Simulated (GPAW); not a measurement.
# Calculated records

Some values are withheld and marked by numbers in brackets.

**A GW chain in GPAW: BiTeI (P3m1)**

It takes space group P3m1 (No. 156, trigonal). Conventional cell: a = 4.339 Å, b = 4.339 Å, c = 6.854 Å, α = 90.00°, β = 90.00°, γ = 120.00°. Nearest to Bi lie 3 Te at 2.98 Å and 3 I at 3.20 Å. Nearest to Te lie 3 Bi at 2.98 Å. Nearest to I lie 3 Bi at 3.20 Å. Farther neighbours and most contacts between anions are not listed.

```
Bi Te I
1.0
     4.33910    0.00000    0.00000
    -2.16955    3.75777    0.00000
     0.00000    0.00000    6.85400
Bi Te I
1 1 1
Direct
  0.00000 0.00000 0.92134
  0.66667 0.33333 0.68688
  0.33333 0.66667 0.21109
```

| Property | Result |
| --- | --- |
| method | DFT, LDA, plane waves, PAW (and 1 further level or step) |
| program | GPAW 26.7.0 |
| settings of one run | cutoff 450 eV, GPAW PAW setups 1.2.1 data release, 3×3×4 k-mesh, nbands 263 |
| cost | 4 runs, 3.7 min in all on 4 MPI ranks of Intel Xeon Platinum 8259CL at 2.50GHz (Skylake/Cascade Lake), shared host (the runs of this entry) |
| notes | The lattice is a measured one from papers, the positions are the Materials Project’s; both are kept fixed. Limits: no spin-orbit coupling. Only 2 of the mesh’s irreducible points were corrected, so a valley elsewhere could overtake. Bands and cutoff are finite, so the gap is not at the basis limit. The miss can reach some tenths of an eV and take either sign; the mesh is an error of its own. The 3×3×4 mesh is coarse for this cell, which bears on the long-range parts of exchange and screening. |
| LDA gap | 1.08 eV, indirect |
| G0W0 gap on the mesh | 1.70 eV |
| G0W0 gap over the zone (rigid shift) | [1] |
| GW settings | 3×3×4 mesh, 253 bands, screening to 100 eV, Godby-Needs plasmon pole |
| known limits | not at the basis limit; no spin-orbit coupling; coarse k mesh |

Q: Give the missing entries.

[1] G0W0 gap over the zone (rigid shift) (BiTeI): 1.59 eV. The mesh misses the band edges by 0.12 eV in all; a rigid shift gives 1.59 eV for the zone.

[Paths, hosts, dates, memory and timing lines, banners, echoed tables and standing remarks are left out of the program output.]

[Logs are printed without paths, hosts, clocks, repeated set-up lines and the standing remarks that a program may print on its own settings, such as how far it seeks lower states.]

[Runs of the session that timed out or met a known fault of the program may be left out.]

[Hosts, paths, dates, database ids (printed as entryN), source tags and the programs' standing remarks are cut or masked in the printed files.]
